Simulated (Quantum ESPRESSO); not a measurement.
Records of electronic-structure calculations.

### Pb (Fm-3m): coupling and resistivity with EPW

Symmetry: Fm-3m, No. 225, cubic system. The conventional cell has a = 4.880 Å, b = 4.880 Å, c = 4.880 Å, α = 90.00°, β = 90.00°, γ = 90.00°. Nearest to Pb lie 12 Pb at 3.45 Å.

- method: DFT LDA, scalar-relativistic, plane waves, PseudoDojo 0.4.1 norm-conserving pseudopotentials
- program: Quantum ESPRESSO 7.5
- settings of one run: cutoff 761.9 eV, cold occupations, smearing width 0.2721 eV, n Wannier 4, projections Pb: s;p, frozen window top 5 eV over the Fermi level, coarse k mesh 12×12×12, 6×6×6 q-mesh, 18×18×18 k-mesh, fine q mesh 24×24×24, fine mesh 48×48×48, delta width 0 eV; 0 is adaptive, window 0.32 eV, temperatures (150, 200, 273, 300, 400, 500) K
- cost: 12 runs, 72 min in all on 16 MPI ranks of Arm Neoverse V2, shared host (the runs of this entry)
- notes: The last refinement of the mesh moved the resistivity by 6 %, so it is not converged, and no rank of the meshes against a measured value means much. Between 150 and 500 K the resistivity rises by a factor of 3.67, against 3.33 for a straight line through the origin. Spin–orbit coupling is left out, though Pb is heavy. The q mesh of ph.x (6×6×6), the k mesh and smearing of the ground state (18×18×18) and EPW’s coarse k mesh (12×12×12) were not varied. Only scattering by harmonic phonons counts; impurities, grain boundaries and thermal expansion are left out, and μ* is typed.
- Wannier functions, band error: 4 functions; 8 meV r.m.s.
- coupling constant λ, fine k 20×20×20, q 10×10×10, width 0.15 eV, window 0.61 eV: 1.12
- ħω_log: 5.31 meV
- Tc at μ* = 0.13, Allen–Dynes: 4.7 K
- resistivity at 300 K, 24×24×24: 9.13 μΩ cm
- resistivity at 300 K, 32×32×32: 9.39 μΩ cm
- resistivity at 300 K, 40×40×40: 9.49 μΩ cm
- resistivity at 300 K, 48×48×48: 10.1 μΩ cm

[Hosts, paths, dates, database ids (printed as entryN), source tags and the programs' standing remarks are cut or masked in the printed files.]
